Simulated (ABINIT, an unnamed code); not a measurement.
# Do two plane-wave codes agree on BeS (F-43m)?, part 2 of 2

Wanted: a cross-check of GW on BeS (F-43m) between programs and kinds of potentials.

ABINIT 10.8.3.22 (patched build) and the unnamed code; PBE and many-body steps on it, plane waves. Known limits of the many-body steps: not at the basis limit; coarse k mesh.

So far. Step 3 (Screening, 4×4×4 mesh, 39 bands, screening to 141.5 eV): Local fields lower ε∞ by 14 %. On a Γ-centred mesh this coarse the value itself is usually too large, while a short band sum pulls it down. Step 4 (ABINIT, norm-conserving, Godby-Needs plasmon pole): The gap on the mesh goes from 3.11 eV to 4.42 eV, a correction of +1.31 eV.

The database entry behind the starting cell differs from later determinations by our own check (0.1 to 0.3 % short, probably kX units), so it need not match the best structure at ambient conditions.

**6. ABINIT, norm-conserving, contour deformation**

This step: G0W0 on PBE, plane waves, norm-conserving pseudopotentials.

File run.abi:

```
acell 3*1.0 Angstrom
rprim 
  0.000000000000 2.425000000000 2.425000000000
  2.425000000000 -0.000000000000 2.425000000000
  2.425000000000 2.425000000000 -0.000000000000
ntypat 2
znucl 4 16
natom 2
typat 1 2
xred 
  0.000000000000 0.000000000000 0.000000000000
  0.250000000000 0.250000000000 0.250000000000
pp_dirpath "pseudos"
pseudos "Be.upf, S.upf"
ecut 38
ngkpt 4 4 4
nshiftk 1
shiftk 0 0 0
kptopt 1
chksymbreak 0
istwfk *1
occopt 1
irdwfk 1
optdriver 4
nband 39
gwcalctyp 2
ecutsigx 38
symsigma 1
nkptgw 2
kptgw 
  0.0000000000 0.0000000000 0.0000000000
  0.5000000000 0.5000000000 0.0000000000
bdgw 
  3 8
  4 7
ecuteps 5.2
irdscr 1
indata_prefix "in"
outdata_prefix "out"
tmpdata_prefix "tmp"
```

The run is started by

```bash
> abinit run.abi > log
```

Numbers of over 12 decimals in the logs are rounded to 6 here.

What it wrote:

```text
.Version 10.8.3.22 of ABINIT. v10.8.2 released Aug 2026.

 Symmetries : space group F-4 3 m (#216); Bravais cF (face-center cubic)
[... echo of the input left out ...]
== DATASET  1 ==================================================================
-   mpi_nproc: 1, omp_nthreads: -1 (-1 if OMP is not activated)

--- !DatasetInfo
iteration_state: {dtset: 1, }
dimensions: {natom: 2, nkpt: 8, mband: 39, nsppol: 1, nspinor: 1, nspden: 1, mpw: 2180, }
cutoff_energies: {ecut:  38.0, pawecutdg:  -1.0, }
electrons: {nelect:   1.00000000E+01, charge:   0.00000000E+00, occopt:   1.00000000E+00, tsmear:   1.00000000E-02, }

 SIGMA: Calculation of the GW corrections

 Based on a program developped by R.W. Godby, V. Olevano, G. Onida, and L. Reining.
 Incorporated in ABINIT by V. Olevano, G.-M. Rignanese, and M. Torrent.
.Using double precision arithmetic ; gwpc =  8

[... cell and pseudopotentials left out ...]
--------------------------------------------------------------------------------

 ==== K-mesh for the wavefunctions ====
 Number of points in the irreducible wedge :     8
[... list of points left out ...]
 Together with 24 symmetry operations and time-reversal symmetry
 yields    64 points in the full Brillouin Zone.

 ==== Q-mesh for screening function ====
 Number of points in the irreducible wedge :     8
[... list of points left out ...]
 Together with 24 symmetry operations and time-reversal symmetry
 yields    64 points in the full Brillouin Zone.

 vcoul_init : cutoff-mode = AUXILIARY_FUNCTION
 q-points for optical limit:   1
     1)      0.000010    0.000020    0.000030
 setmesh: FFT mesh size selected  =    36x   36x   36
          total number of points  =        46656

 Number of electrons calculated from density =   10.0000; Expected =   10.0000
[...]
number of omega for Sigma on real axis              0
 max omega for Sigma on real axis  [eV]           0.00
 zcut for avoiding poles [eV]                     0.10

 EPSILON^-1 parameters (SCR file):
 dimension of the eps^-1 matrix on file            113
 dimension of the eps^-1 matrix used               113
 number of plane-waves for wavefunctions          2109
 number of bands                                    39
 number of q-points in IBZ                           8
 number of frequencies                              24
 number of real frequencies                         16
 number of imag frequencies                          8

 matrix elements of self-energy operator (all in [eV])

 Perturbative Calculation

--- !SelfEnergy_ee
iteration_state: {dtset: 1, }
kpoint     : [   0.000,    0.000,    0.000, ]
spin       : 1
KS_gap     :    5.664
QP_gap     :    7.470
Delta_QP_KS:    1.806
data: !SigmaeeData |
     Band     E0 <VxcDFT>   SigX SigC(E0)      Z dSigC/dE  Sig(E)    E-E0       E
        3   3.822 -13.734 -16.694   1.994   0.789  -0.267 -14.496  -0.763   3.059
        3   0.000   0.000   0.000   0.000   0.000   0.000   0.000   0.000   0.000
        4   3.822 -13.734 -16.694   1.994   0.789  -0.267 -14.496  -0.763   3.059
[...]
--- !SelfEnergy_ee
iteration_state: {dtset: 1, }
kpoint     : [   0.500,    0.500,    0.000, ]
spin       : 1
KS_gap     :    5.752
QP_gap     :    7.229
Delta_QP_KS:    1.478
data: !SigmaeeData |
     Band     E0 <VxcDFT>   SigX SigC(E0)      Z dSigC/dE  Sig(E)    E-E0       E
[...]
7   8.740 -10.497  -5.690  -3.802   0.813  -0.230  -9.679   0.818   9.558
        7   0.000   0.000   0.000  -0.000   0.000   0.000  -0.000  -0.000  -0.000

== END DATASET(S) ==============================================================
================================================================================

 -outvars: echo values of variables after computation  --------
           etotal      0.0000000000E+00
            nband          39
             nkpt           8
          spgroup         216
 [... the other variables as echoed above ...]

 Calculation completed.
```

This step gave:

* G0W0 gap on the points computed: 4.440 eV
* starting gap on the mesh: 3.114 eV
* k of the valence top: 0, 0, 0
* k of the conduction bottom: 0.5, 0.5, 0
* Z at the valence top: 0.789
* Z at the conduction bottom: 0.821
* least direct G0W0 gap on the computed points: 7.230 eV

Against G0W0 in ABINIT (4×4×4 mesh, 39 bands, screening to 141.5 eV, Godby-Needs plasmon pole), the gap moves by +0.020 eV.

**7. The unnamed code, norm-conserving, Godby-Needs plasmon pole**

This step: unnamed code; G0W0 on PBE, plane waves, norm-conserving pseudopotentials.

Now the one-shot GW correction: screening in the RPA, then the self-energy of the levels asked for.

File input.yaml:

```yaml
crystal:
  lattice:
    - [0.0, 2.425, 2.425]
    - [2.425, 0.0, 2.425]
    - [2.425, 2.425, 0.0]
  atoms:
    - { symbol: Be, position: [0.0, 0.0, 0.0] }
    - { symbol: S, position: [0.25, 0.25, 0.25] }
kpoints:
  mp_grid: { grid: [4, 4, 4] }
hamiltonian:
  xc: pbe
  pseudopotentials: { kind: nc, accuracy: standard }
scf:
  occupations: { method: fixed }
gw:
  n_empty_bands: 34
  ecut_chi: 141.5
  qp_bands: [v2, c2]
  qp_kpoints: [[0.0, 0.0, 0.0], [0.5, 0.5, 0.0]]
  screening: { model: godby_needs }
  pair_densities: pseudo
  plasmon_pole_fit_frequency: 21.9874
basis:
  ecutwfc: 1034.03
```

The run is started by

```bash
> dft run input.yaml --threads 1 --pin off --max-ram 1382MiB --backend cpu --events-out ev --progress --plain --runs-dir out
```

What it wrote:

```text
Warning: basis.ecutwfc = 1034.03 eV is below the records' recommended 1197.300995 eV, and the density's cutoff is lower with it unless basis.ecutrho_ratio is high enough to keep the records' density cutoff: compare with a run at a higher cutoff
Engine: dft, aarch64-unknown-linux-gnu
Pseudopotentials: kind: nc
Pseudopotential: Be, nc, valence charge 4, recommended cutoff 1197.300995 eV (normal), Be.nc.paw (PseudoDojo's, or run here from an input of PseudoDojo's; its table is named by hamiltonian.pseudopotentials.accuracy)
Pseudopotential: S, nc, valence charge 6, recommended cutoff 770 eV (normal), S.nc.paw (PseudoDojo's, or run here from an input of PseudoDojo's; its table is named by hamiltonian.pseudopotentials.accuracy)
Functional definition: PBE
  parameter kappa = 0.804
  parameter beta = 0.066725
  exchange = pbe_x(kappa = kappa, mu = beta*pi^2/3)
  correlation = pbe_c(beta = beta)
Crystal: 2 atoms, lattice volume = 28.521 Å³
Basis set: ecut = 1034.03 eV, 2109 PW (Γ)
Bands: 9, of which v1, the nominal top of the filled ones, is band 5 counted from 1 (4 counted from 0)
Symmetry: 24 space group operations
Space group: F-43m (ITA 216), of the structure as read, at distance tolerance 3.1e-5 Å
k-points: 8 of 64 (time reversal used)
Non-local potential: Be, projectors of the file, l = 0: 2, l = 1: 2
Non-local potential: S, projectors of the file, l = 0: 2, l = 1: 2, l = 2: 2
Initial density: superposition of atomic densities (chi_scale 0.1, normalization cell, long waves kept (reshape's long-wave potential 0.00 eV rms))
Initial wavefunctions: pseudopotential atomic-orbital guess
Functional: x = pbe(κ = 0.804, μ = 0.219515), c = pbe(β = 0.066725)
SCF iter   1: F=—  HF=-681.428214 eV  |F-HF|=—  |Δ(HF+E_count)|=         —  Δρ=4.91e-2  dr2=6.51e-1  ethr=3.10e-3  ⟨swp⟩=5.0  Hψ=524  notcnv=0  defer=7
preconditioner: auto → none  [insulator: Δε(μ)=3.241 eV  Ē_g=12.709 eV  n_scr=8 (ndim 8)  ℏωp=19.7 eV  f_vac=0.000  ε∞_Penn≈3.4]
SCF iter   2: F=—  HF=-681.250705 eV  |F-HF|=—  |Δ(HF+E_count)|=   1.78e-1  Δρ=2.07e-2  dr2=9.84e-2  ethr=3.10e-3  ⟨swp⟩=2.4  Hψ=159  notcnv=0  defer=14
SCF iter   3: F=—  HF=-681.234743 eV  |F-HF|=—  |Δ(HF+E_count)|=   1.60e-2  Δρ=2.51e-3  dr2=7.02e-4  ethr=9.84e-4  ⟨swp⟩=3.4  Hψ=129  notcnv=0  defer=13
SCF iter   4: F=—  HF=-681.235296 eV  |F-HF|=—  |Δ(HF+E_count)|=   5.54e-4  Δρ=2.36e-4  dr2=1.71e-5  ethr=7.02e-6  ⟨swp⟩=2.5  Hψ=118  notcnv=0  defer=13
SCF iter   5: F=—  HF=-681.235300 eV  |F-HF|=—  |Δ(HF+E_count)|=   3.41e-6  Δρ=6.20e-5  dr2=9.60e-7  ethr=1.71e-7  ⟨swp⟩=2.0  Hψ=99  notcnv=0  defer=13
SCF iter   6: F=-681.235299 eV  HF=-681.235299 eV  |F-HF|=1.83e-8  |Δ(HF+E_count)|=   1.24e-7  Δρ=1.22e-5  dr2=1.08e-8  ethr=1.00e-9  ⟨swp⟩=6.4  Hψ=496  notcnv=0
SCF 1 converged in 6 iterations: F = -681.235299 eV  dr2 = 1.08e-8
NSCF: frozen V_eff on 8 k-points
G₀W₀ screening: q 1/8
[... further progress lines ...]
NSCF: frozen V_eff on 1 k-points
SCF converged after 6 iterations
Free energy (F): -681.235299 eV
Harris-Foulkes:  -681.235299 eV  (|F-HF|=1.83e-8)
Internal energy: -681.235299 eV  (E = F + TS)
E sigma→0 (E₀):  -681.235299 eV
Fermi energy:    5.557233 eV
--- Per-component energies (eV) ---
  E_band       = -183.593761
  E_kinetic    = 342.410809
  E_local      = -363.212573  (includes V_loc(G=0)·N_el)
  E_nonlocal   = -199.930756
  E_hartree    = 103.216829
  E_xc         = -152.653145
  E_vxc        = -169.294714  (∫ρ·V_xc dr)
  E_ewald      = -411.066463
  E_smearing   = -0.000000  (= −TS)
  E_closure    = -0.000000  (closes the sum)
  Σ components = -681.235299   (vs F -681.235299, Δ=0.00e0)
--- Band table (eV; the first three rows and the last of 8) ---
  k-point 0: bands = ["-93.4324", "-8.1330", "5.5572", "5.5572", "5.5572", "11.2076", "11.2076", "11.2076", "11.4429"]
  k-point 1: bands = ["-93.4328", "-7.4674", "2.2513", "4.9600", "4.9600", "11.1030", "12.1049", "12.1049", "14.8217"]
  k-point 2: bands = ["-93.4325", "-6.5226", "-0.2327", "4.5222", "4.5222", "11.0281", "12.0932", "12.0932", "16.7667"]
  k-point 7: bands = ["-93.4331", "-5.9252", "1.3049", "1.6864", "2.2078", "12.0116", "13.6221", "13.9836", "14.3879"]
--- G₀W₀: ω_p = 21.9874 eV, 64 q-points, 34 empty bands' worth ---
  eigenvalues of the whole cell's RPA ε∞ on this k-mesh (on a slab, of 1 + 4πα/V) = 5.7493, 5.7493, 5.7493; static W/v taken at q = 0 is 0.173933
  GN-PPA: 160184/739899 pairs with Re ω̃² < 0 across q-mesh
    ik  band        ε_KS         Σx   Σc(E_QP)       V_xc       Z   E_QP_lin       E_QP  E_QP is
     0     4      5.5572   -16.8183     2.2735   -13.7284  0.7936     4.7370     4.7408  root
     0     5      5.5572   -16.8183     2.2735   -13.7284  0.7936     4.7370     4.7408  root
     0     6     11.2076    -5.7532    -4.3107   -11.0629  0.8102    12.2130    12.2067  root
     0     7     11.2076    -5.7532    -4.3107   -11.0629  0.8102    12.2130    12.2067  root
     6     4      2.9135   -16.5537     2.9714   -12.5938  0.7840     1.9183     1.9250  root
     6     5      2.9135   -16.5537     2.9714   -12.5938  0.7840     1.9183     1.9250  root
     6     6      8.6582    -5.0292    -3.8043    -9.3444  0.8238     9.1706     9.1691  root
     6     7     10.4634    -5.6910    -4.0361   -10.4961  0.8170    11.2360    11.2324  root
```

Run time: 7.9 s. Hardware: 1 thread; peak memory 0.27 GiB.

This step gave:

```
G0W0 gap on the points computed : 4.428 eV
starting gap on the mesh        : 3.101 eV
Z at the valence top            : 0.7936
Z at the conduction bottom      : 0.8238
k of the valence top            : 0, 0, 0
k of the conduction bottom      : 0, -0.5, -0.5
gap by the linearised equation  : 4.434 eV
```

Against G0W0 in ABINIT (4×4×4 mesh, 39 bands, screening to 141.5 eV, Godby-Needs plasmon pole), the gap moves by +0.008 eV.

**8. The unnamed code, PAW, contour deformation**

This step: G0W0 on PBE, plane waves, PAW.

input.yaml, the sections that differ from step 7:

```yaml
hamiltonian:
  xc: pbe
gw:
  n_empty_bands: 34
  ecut_chi: 141.5
  qp_bands: [v2, c2]
  qp_kpoints: [[0.0, 0.0, 0.0], [0.5, 0.5, 0.0]]
  screening: { model: contour_deformation }
# crystal, kpoints, scf: as in step 7
# basis: removed
```

What it wrote:

```text
[...]
Crystal: 2 atoms, lattice volume = 28.521 Å³
Basis set: ecut = 420 eV, 537 PW (Γ)
Bands: 8, of which v1, the nominal top of the filled ones, is band 4 counted from 1 (3 counted from 0)
Symmetry: 24 space group operations
[...]
k-points: 8 of 64 (time reversal used)
[...]
SCF iter   1: F=—  HF=-996.913389 eV  |F-HF|=—  |Δ(HF+E_count)|=         —  Δρ=1.34e-3  dr2=7.21e-4  ethr=1.77e-3  ⟨swp⟩=4.5  Hψ=462  notcnv=0  defer=11
[...]
SCF iter   6: F=-996.912831 eV  HF=-996.912831 eV  |F-HF|=1.59e-8  |Δ(HF+E_count)|=   4.01e-7  Δρ=8.02e-6  dr2=2.34e-8  ethr=1.25e-9  ⟨swp⟩=3.4  Hψ=374  notcnv=0
SCF 1 converged in 6 iterations: F = -996.912831 eV  dr2 = 2.34e-8
[...]
NSCF: frozen V_eff on 8 k-points
G₀W₀ screening: q 1/8
[... further progress lines ...]
[...]
SCF converged after 6 iterations
Free energy (F): -996.912831 eV
[...]
Internal energy: -996.912831 eV  (E = F + TS)
E sigma→0 (E₀):  -996.912831 eV
Fermi energy:    5.362374 eV
[...]
--- Band table (eV; the first three rows and the last of 8) ---
[...]
--- G₀W₀: contour deformation, 5 samples at zero and on the imaginary axis and 1 off it, 64 q-points, 34 empty bands' worth ---
[...]
0     3      5.3624   -18.8107     2.2735   -15.9122  0.7905     4.7345     4.7374  root
     0     4      5.3624   -18.8107     2.2735   -15.9122  0.7905     4.7345     4.7374  root
     0     5     11.0000    -5.8951    -4.3142   -11.2115  0.8041    12.0113    12.0022  root
     0     6     11.0000    -5.8951    -4.3142   -11.2115  0.8041    12.0113    12.0022  root
     6     3      2.7166   -17.9096     2.9862   -14.0757  0.7745     1.8609     1.8689  root
     6     4      2.7166   -17.9096     2.9862   -14.0757  0.7745     1.8609     1.8689  root
     6     5      8.4594    -5.4376    -3.7910    -9.7555  0.8200     8.9883     8.9863  root
     6     6     10.2504    -6.0619    -4.0301   -10.8298  0.8121    10.9926    10.9883  root
```

Elapsed: 3.4 s, on 1 thread; peak memory 0.25 GiB.

Numbers from this step:

```yaml
g0w0_gap_on_the_points_computed: 4.249 eV
starting_gap_on_the_mesh: 3.097 eV
z_at_the_valence_top: 0.7905
z_at_the_conduction_bottom: 0.8200
k_of_the_valence_top: 0, 0, 0
k_of_the_conduction_bottom: 0, -0.5, -0.5
gap_by_the_linearised_equation: 4.254 eV
```

Against G0W0 in ABINIT (4×4×4 mesh, 39 bands, screening to 141.5 eV, contour deformation), the gap moves by −0.191 eV.

**9. The unnamed code, norm-conserving, contour deformation**

This step: G0W0 on PBE, plane waves, norm-conserving pseudopotentials.

input.yaml, as its differences from that of step 8:

```diff
@@ -12,2 +12,3 @@
   xc: pbe
+  pseudopotentials: { kind: nc, accuracy: standard }
 scf:
@@ -20 +21,4 @@
   screening: { model: contour_deformation }
+  pair_densities: pseudo
+basis:
+  ecutwfc: 1034.03
```

What it wrote:

```text
[...]
Crystal: 2 atoms, lattice volume = 28.521 Å³
Basis set: ecut = 1034.03 eV, 2109 PW (Γ)
Bands: 9, of which v1, the nominal top of the filled ones, is band 5 counted from 1 (4 counted from 0)
Symmetry: 24 space group operations
[...]
k-points: 8 of 64 (time reversal used)
[...]
0     6     11.2076    -5.7532    -4.3239   -11.0629  0.8043    12.2021    12.1934  root
     0     7     11.2076    -5.7532    -4.3239   -11.0629  0.8043    12.2021    12.1934  root
     6     4      2.9135   -16.5537     2.9829   -12.5938  0.7737     1.9258     1.9365  root
     6     5      2.9135   -16.5537     2.9829   -12.5938  0.7737     1.9258     1.9365  root
     6     6      8.6582    -5.0292    -3.8025    -9.3444  0.8200     9.1728     9.1709  root
     6     7     10.4634    -5.6910    -4.0425   -10.4961  0.8124    11.2307    11.2260  root
[key lines of the parts left out:]
SCF converged after 6 iterations
Free energy (F): -681.235299 eV
Fermi energy:    5.557233 eV
```

Elapsed: 7.8 s, on 1 thread; peak memory 0.24 GiB.

This step gave:

```yaml
g0w0_gap_on_the_points_computed: 4.443 eV
starting_gap_on_the_mesh: 3.101 eV
k_of_the_valence_top: 0, 0, 0
k_of_the_conduction_bottom: 0, -0.5, -0.5
gap_by_the_linearised_equation: 4.450 eV
```

Against G0W0 in ABINIT (4×4×4 mesh, 39 bands, screening to 141.5 eV, contour deformation), the gap moves by +0.003 eV.

**10. The runs together**

Times are wall times on the hardware named with each run, good to a factor of about two. A run's time includes the screening step that it read.

```tsv
run	mesh	bands	screening cutoff (eV)	DFT gap (eV)	gap on the mesh (eV)	direct (eV)	ε∞ used	time
ABINIT, norm-conserving, Godby-Needs plasmon pole	4×4×4	39	141.5	3.114	4.420	7.240	5.73	-
ABINIT, norm-conserving, contour deformation	4×4×4	39	141.5	3.114	4.440	7.230	5.78	-
unnamed code, norm-conserving, Godby-Needs plasmon pole	4×4×4	39	141.5	3.101	4.428	-	5.75	7.9 s
unnamed code, PAW, contour deformation	4×4×4	38	141.5	3.097	4.249	-	5.75	3.4 s
unnamed code, norm-conserving, contour deformation	4×4×4	39	141.5	3.101	4.443	-	5.75	7.8 s
```

**11. What came out**

- ABINIT, norm-conserving, Godby-Needs plasmon pole: 4.420 eV
- ABINIT, norm-conserving, contour deformation: 4.440 eV
- unnamed code, norm-conserving, Godby-Needs plasmon pole: 4.428 eV
- unnamed code, PAW, contour deformation: 4.249 eV
- unnamed code, norm-conserving, contour deformation: 4.443 eV
- known limits: not at the basis limit; coarse k mesh

What this shows: unnamed code, norm-conserving, Godby-Needs plasmon pole lies +0.008 eV from ABINIT, norm-conserving, Godby-Needs plasmon pole; the starts differ by −0.013 eV and the shifts by +0.021 eV. The unnamed code solves the quasiparticle equation for its root while ABINIT linearises it; linearised, the unnamed code gives 4.434 eV, +0.014 eV from ABINIT. The unnamed code, PAW, contour deformation lies −0.191 eV from ABINIT, norm-conserving, contour deformation; the starts differ by −0.017 eV and the shifts by −0.175 eV. The unnamed code solves the quasiparticle equation for its root while ABINIT linearises it; linearised, the unnamed code gives 4.254 eV, −0.186 eV from ABINIT. The unnamed code, norm-conserving, contour deformation lies +0.003 eV from ABINIT, norm-conserving, contour deformation; the starts differ by −0.013 eV and the shifts by +0.016 eV. The unnamed code solves the quasiparticle equation for its root while ABINIT linearises it; linearised, the unnamed code gives 4.450 eV, +0.010 eV from ABINIT. Rows with PAW differ in potentials and in the treatment of core-valence exchange; only pairs with norm-conserving files and the same frequency model test the programs themselves. The unnamed code builds its density on the GW mesh itself and its time holds the whole chain; ABINIT read a density from a denser mesh. Bands and cutoff are finite, so the gap is not at the basis limit. The miss can reach some tenths of an eV and take either sign; the mesh is an error of its own. In the G0W0 runs levels were corrected at 2 k points alone, so a gap called «on the mesh» is the least over those, and an edge elsewhere would be missed. The 4×4×4 mesh is coarse for this cell (its supercell is 14 Å along the shortest edge). The RPA ε∞ on it, from the PBE start, is 5.75; such meshes misread the long-range screening, most where the gap is narrow.

[Paths, hosts, dates, memory and timing lines, banners, echoed tables and standing remarks are left out of the program output.]

[Logs are printed without paths, hosts, clocks, repeated set-up lines and the standing remarks that a program may print on its own settings, such as how far it seeks lower states.]

[Runs of the session that timed out or met a known fault of the program may be left out.]

[Hosts, paths, dates, database ids (printed as entryN), source tags and the programs' standing remarks are cut or masked in the printed files.]

[G0W0 gaps are taken among the corrected bands and points alone; a level outside them can change the order at an edge.]

[Where the unnamed code stands beside ABINIT at settings called matched, ABINIT's density can come from a denser mesh and the files from another edition; pairs whose starting gaps differed by over 0.03 eV were left out, so agreement reads better than it is.]
